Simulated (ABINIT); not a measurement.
Planning a run of ABINIT 10.8.3 on BeSe (F-43m). The input:

```
acell 3*1.0 Angstrom
rprim 
  0.000000000000 2.535000000000 2.535000000000
  2.535000000000 -0.000000000000 2.535000000000
  2.535000000000 2.535000000000 -0.000000000000
ntypat 2
znucl 4 34
natom 2
typat 1 2
xred 
  0.000000000000 0.000000000000 0.000000000000
  0.250000000000 0.250000000000 0.250000000000
pp_dirpath "pseudos"
pseudos "Be.upf, Se.upf"
ecut 49
ngkpt 8 8 8
nshiftk 1
shiftk 0 0 0
kptopt 1
chksymbreak 0
nband 19
occopt 1
tolvrs 1e-10
nstep 60
prtwf 0
optforces 0
optstress 0
indata_prefix "in"
outdata_prefix "out"
tmpdata_prefix "tmp"
```

The database entry behind the starting cell differs from later determinations by our own check (about 1.3 % short), so it need not match the best structure at ambient conditions.

```sh
OMP_NUM_THREADS=1 mpirun -n 4 abinit run.abi > log
```

Question: Estimate wall time and host memory on 4 MPI ranks of Intel Xeon Platinum 8259CL at 2.50GHz (Skylake/Cascade Lake), shared host.

It took 29 s; on shared hardware allow 15 s to 58 s. Peak host memory was 0.37 GiB.

[Paths, hosts, dates, memory and timing lines, banners, echoed tables and standing remarks are left out of the program output.]

[Logs are printed without paths, hosts, clocks, repeated set-up lines and the standing remarks that a program may print on its own settings, such as how far it seeks lower states.]

[Runs of the session that timed out or met a known fault of the program may be left out.]

[Hosts, paths, dates, database ids (printed as entryN), source tags and the programs' standing remarks are cut or masked in the printed files.]

[G0W0 gaps are taken among the corrected bands and points alone; a level outside them can change the order at an edge.]

[Where the unnamed code stands beside ABINIT at settings called matched, ABINIT's density can come from a denser mesh and the files from another edition; pairs whose starting gaps differed by over 0.03 eV were left out, so agreement reads better than it is.]
